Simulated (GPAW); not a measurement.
# How GaAs absorbs and reflects light

Wanted: where GaAs starts to absorb, how strongly, and its refractive index.

Main program and level: GPAW 26.7.0; DFT, PBE, plane-wave PAW (GPAW data sets), scalar-relativistic, RPA, optical limit.

Report form: the programs' logs are mostly left out.

## 1. The structure

It takes space group F-43m (No. 216, cubic). The conventional cell has a = 5.654 Å, b = 5.654 Å, c = 5.654 Å, α = 90.00°, β = 90.00°, γ = 90.00°. Nearest to As lie 4 Ga at 2.45 Å. Ga has 4 As at 2.45 Å nearest. Farther neighbours are not listed.

## 2. Ground state

The self-consistent density comes first; it also tells whether there is a gap, which decides the occupations and the need for a Drude term.

This step: DFT, PBE, plane-wave PAW (GPAW data sets), scalar-relativistic, ground state (GPAW 26.7.0).

Input file gs.py:

```python
from ase import Atoms
from ase.dft.bandgap import bandgap
from gpaw import GPAW, PW, FermiDirac

atoms = Atoms(['As', 'Ga'],
              cell=[[0.000000000000, 2.826850000000, 2.826850000000],
                    [2.826850000000, 0.000000000000, 2.826850000000],
                    [2.826850000000, 2.826850000000, 0.000000000000]],
              scaled_positions=[[0.750000000000, 0.750000000000, 0.750000000000],
                                [0.000000000000, 0.000000000000, 0.000000000000]],
              pbc=[True, True, True])
atoms.calc = GPAW(mode=PW(500), xc='PBE', kpts={'size': (7, 7, 7), 'gamma': True},
                  occupations=FermiDirac(0.05), maxiter=150, txt='gs.txt')
print('energy (eV)', atoms.get_potential_energy())
print('Fermi level (eV)', atoms.calc.get_fermi_level())
print('valence electrons', atoms.calc.get_number_of_electrons())
print('gap (eV)', bandgap(atoms.calc, output=None)[0])
print('direct gap (eV)', bandgap(atoms.calc, direct=True, output=None)[0])
atoms.calc.write('gs.gpw')
```

The run is started by

```console
$ OMP_NUM_THREADS=1 python gs.py
```

The job ended after 4.1 s (1 thread of Intel Xeon Platinum 8488C (Sapphire Rapids), shared host; peak memory 0.14 GiB).

Read-outs, printed or worked out from the files:

```
energy                 : -8.223 eV
Fermi energy           : 5.245 eV
gap on the k-mesh      : 0.5859 eV
direct gap on the mesh : 0.5859 eV
electrons              : 8
```

There is a gap, 0.59 eV on this mesh (points off the mesh can give less), so no carriers' term is needed.

## 3. Bands for the response

The response needs many more empty bands than the density does.

This step: DFT, PBE, plane-wave PAW (GPAW data sets), scalar-relativistic, bands at fixed density (GPAW 26.7.0).

Input file nscf.py:

```python
from ase.dft.bandgap import bandgap
from gpaw import GPAW, FermiDirac

calc = GPAW('gs.gpw').fixed_density(kpts={'size': (11, 11, 11), 'gamma': True}, nbands=33, convergence={'bands': 27},
                                    occupations=FermiDirac(0.001), txt='nscf.txt')
print('gap (eV)', bandgap(calc, output=None)[0])
print('direct gap (eV)', bandgap(calc, direct=True, output=None)[0])
print('top band over the Fermi level (eV)', min(calc.get_eigenvalues(kpt=k)[26] for k in range(len(calc.get_ibz_k_points()))) - calc.get_fermi_level())
calc.write('full.gpw', mode='all')
```

The run is started by

```console
$ OMP_NUM_THREADS=1 python nscf.py
```

Elapsed: 27 s, on 1 thread; peak memory 0.19 GiB.

## 4. Dielectric function, RPA

Local fields let the induced charge screen the field inside the cell, which as a rule lowers ε, most along directions where the density is uneven.

This step: DFT, PBE, plane-wave PAW (GPAW data sets), scalar-relativistic, RPA, optical limit (GPAW 26.7.0).

Input file df.py:

```python
from gpaw.response.df import DielectricFunction

df = DielectricFunction('full.gpw', frequencies={'type': 'nonlinear', 'domega0': 0.03, 'omega2': 8},
                        ecut=50,
                        eta=0.15,
                        nbands=27,
                        txt='df.txt')
for direction in ['x']:
    df.get_dielectric_function(xc='RPA', direction=direction, filename=f'df_{direction}.csv')
```

The run is started by

```console
$ OMP_NUM_THREADS=1 python df.py
```

Elapsed: 4.1 s, on 1 thread; peak memory 0.22 GiB.

Numbers from this step:

```
electronic dielectric constant ε∞, mean over x, y and z (by symmetry where fewer were run) : 16.19
```

The Im ε, E ∥ x has structure finer than the step of the table below, so its rows give means over 0.5 eV, whole bins alone (the curve runs from 0 to 14.0 eV). Peaks (eV: height): 0.59: 7.84, 2.17: 16.3, 4.16: 24.3, 5.03: 16.9.

Sum at mesh points, not converged in k; values under the direct gap are tails of Lorentzian lines. Im ε, E ∥ x against photon energy; means over each step:

```
photon energy (eV)  Im ε, E ∥ x
               0.5         4.67
               1.0         1.87
               1.5         4.00
               2.0         9.69
               2.5         9.75
               3.0         10.8
               3.5         10.5
               4.0         19.5
               4.5         12.8
               5.0         14.6
               5.5         8.49
               6.0         6.15
               6.5         5.04
               7.0         4.77
               7.5         2.88
               8.0         2.45
               8.5         1.96
               9.0         1.93
               9.5         1.88
              10.0         1.32
              10.5         1.17
              11.0         1.10
              11.5        0.858
              12.0        0.709
              12.5        0.608
              13.0        0.513
              13.5        0.456
```

The reflectivity at normal incidence, E ∥ x has structure finer than the step of the table below, so its rows give means over 0.5 eV, whole bins alone (the curve runs from 0 to 14.0 eV). Peaks (eV: height): 4.33: 59.2, 5.22: 60.7, 5.92: 58.9, 7.27: 60.0, 8.39: 54.3, 9.82: 53.6, 11.25: 50.6.

Sum at mesh points, not converged in k. Reflectivity at normal incidence, E ∥ x against photon energy; means over each step:

```
photon energy (eV)  reflectivity at normal incidence, E ∥ x (%)
               0.5                                         36.5
               1.0                                         31.3
               1.5                                         36.4
               2.0                                         41.5
               2.5                                         36.8
               3.0                                         38.2
               3.5                                         37.8
               4.0                                         49.2
               4.5                                         49.6
               5.0                                         52.3
               5.5                                         55.3
               6.0                                         56.1
               6.5                                         49.3
               7.0                                         52.8
               7.5                                         57.8
               8.0                                         51.9
               8.5                                         50.4
               9.0                                         46.1
               9.5                                         46.3
              10.0                                         51.0
              10.5                                         46.3
              11.0                                         47.7
              11.5                                         48.3
              12.0                                         49.1
              12.5                                         47.7
              13.0                                         44.7
              13.5                                         42.0
```

The Im ε, E ∥ x has structure finer than the step of the table below, so its rows give means over 0.5 eV, whole bins alone (the curve runs from 0 to 14.0 eV). Peaks (eV: height): without local fields 0.59: 7.80, 2.17: 16.9, 4.11: 28.4, 4.93: 19.2; with local fields 0.59: 7.84, 2.17: 16.3, 4.16: 24.3, 5.03: 16.9.

Sum at mesh points, not converged in k; values under the direct gap are tails of Lorentzian lines. Im ε, E ∥ x against photon energy; means over each step:

```
photon energy (eV)  without local fields  with local fields
               0.5                  4.66               4.67
               1.0                  1.90               1.87
               1.5                  4.11               4.00
               2.0                  10.1               9.69
               2.5                  10.2               9.75
               3.0                  11.7               10.8
               3.5                  12.0               10.5
               4.0                  23.6               19.5
               4.5                  14.4               12.8
               5.0                  16.4               14.6
               5.5                  9.39               8.49
               6.0                  6.69               6.15
               6.5                  5.72               5.04
               7.0                  4.81               4.77
               7.5                  2.90               2.88
               8.0                  2.66               2.45
               8.5                  2.18               1.96
               9.0                  2.03               1.93
               9.5                  1.77               1.88
              10.0                  1.23               1.32
              10.5                  1.14               1.17
              11.0                 0.954               1.10
              11.5                 0.757              0.858
              12.0                 0.624              0.709
              12.5                 0.552              0.608
              13.0                 0.502              0.513
              13.5                 0.438              0.456
```

Sum at mesh points, not converged in k; values under the direct gap are tails of Lorentzian lines. The loss function −Im 1/ε at q → 0, E ∥ x by energy loss; read off at these points:

energy loss (eV), loss function −Im 1/ε at q → 0, E ∥ x and a bar:
```
      0.0       0.00 
      0.5       0.02 
      1.0       0.01 
      1.5       0.01 
      2.0       0.02 
      2.5       0.05 #
      3.0       0.05 #
      3.5       0.05 #
      4.0       0.04 #
      4.5       0.09 ##
      5.0       0.06 #
      5.5       0.10 ##
      6.0       0.10 ##
      6.5       0.14 ###
      7.0       0.13 ###
      7.5       0.15 ###
      8.0       0.21 #####
      8.5       0.25 ######
      9.0       0.28 ######
      9.5       0.29 #######
     10.0       0.33 #######
     10.5       0.44 ##########
     11.0       0.41 #########
     11.5       0.52 ############
     12.0       0.57 #############
     12.5       0.72 ################
     13.0       1.05 ########################
     13.5       1.33 ##############################
```

Optical constants at common wavelengths, from n + ik = √ε:

```
wavelength (nm)     n      k  R (%)     1/α
           1550  3.29  0.446   29.2  277 nm
            800  4.09  0.650   37.8   98 nm
            633  4.40  0.800   41.0   63 nm
            532  3.24  1.623   37.1   26 nm
            450  3.56  1.426   37.6   25 nm
            308  4.07  2.573   49.6  9.5 nm
            193  1.20  2.165   49.6  7.1 nm
```

Below the direct gap, k and the depth come from the tails of the Lorentzian lines, not from transitions.

Rows near the edge hang on the gap, which this functional as a rule makes too small, and phonon-assisted absorption is left out.

## 5. What came out

| Quantity | Value |
| --- | --- |
| electronic dielectric constant ε∞, mean over x, y and z (by symmetry where fewer were run) (RPA) | 16.2 |

In words: At this level (PBE, RPA) GaAs has ε∞ = 16.2 and n = 3.29 at 1550 nm. On the mesh the gap is 0.59 eV and the least direct gap 0.59 eV. Local fields change the static value along x from 17.20 to 16.19 (-6 %). Excitons and phonon-assisted transitions are missing; PBE gaps are as a rule too small, which pulls the onset down and ε∞ up. The sum runs over mesh points 0.17 Å⁻¹ apart with no interpolation, so peaks are partly noise of the mesh; over so small a direct gap single mesh points weigh heavily, so ε∞, n and their changes from run to run can be far off.

[Machine, clock and banner lines and Python warnings are left out of the logs.]

[Logs are printed without paths, hosts, clocks, repeated set-up lines and the standing remarks that a program may print on its own settings, such as how far it seeks lower states.]

[Hosts, paths, dates, database ids (printed as entryN), source tags and the programs' standing remarks are cut or masked in the printed files.]
